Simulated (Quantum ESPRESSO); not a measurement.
## MgS (Niningerite): electronic free energy of the static lattice less the lowest against volume, fitted and tested on a withheld row

System: MgS (Niningerite), 1 Mg and 1 S in the cell, space group Fm-3m. From the study “MgS (Niningerite): a worked LO-TO splitting”.

Method: DFT PBEsol, scalar-relativistic, plane waves, GBRV ultrasoft pseudopotentials (Quantum ESPRESSO 7.5). Settings shared by all rows: cutoff 55 Ry, 8×8×8 k-mesh, fixed occupations, SCF threshold 1.00e-12 Ry.

Each row is one run; the cell is scaled evenly and the fractional positions agree within 0.0002.

The table, with one value held back (times on 4 MPI ranks of Arm Neoverse V2, shared host):

| volume (Å³/atom) | electronic free energy of the static lattice less the lowest (meV/atom) | time |
| --- | --- | --- |
| 16.329 | 17.23 | 5.3 s |
| 16.85 | 4.15 | 5.4 s |
| 17.371 | 0.00 | 6 s |
| 17.893 | ? | 6.8 s |
| 18.414 | 13.59 | 5.6 s |

**Question.** Fit the rows given and predict the electronic free energy of the static lattice less the lowest at volume = 17.893 Å³/atom.

**Law.** Energy against volume follows the Birch–Murnaghan form, which is a polynomial in the Eulerian strain: second order (which fixes B′ at 4), a parabola in t = (V/17.371)^(−2/3) − 1. In symbols, E = c0 + c1 t + c2 t², with electronic free energy of the static lattice less the lowest in meV/atom.

**Fit.** Least squares on 4 rows gives c0 = -0.0073813, c1 = 7.3597 and c2 = 9547.86.

| volume (Å³/atom) | t | computed | fit | computed − fit |
| --- | --- | --- | --- | --- |
| 16.329 | 0.042102 | 17.23 | 17.227 | 0.003 |
| 16.85 | 0.020508 | 4.15 | 4.159 | -0.009 |
| 17.371 | 0 | 0.00 | -0.007 | 0.007 |
| 18.414 | -0.038127 | 13.59 | 13.591 | -0.001 |

The slope vanishes at t = -3.85e-4, so the minimum lies at V = 17.371 × (1 + t)^(−3/2) = 17.38 Å³/atom. There B = V d²E/dV² = (4/9)(1 + t)² (d²E/dt²) / V = 78.2 GPa.

**Prediction.** At volume = 17.893 Å³/atom, t = -0.019545, so the law predicts 3.496 meV/atom. The computed value is 3.51 meV/atom, 0.014 above the prediction. The row lies between fitted rows, so this is an interpolation.

[Hosts, paths, dates, database ids (printed as entryN), source tags and the programs' standing remarks are cut or masked in the printed files.]
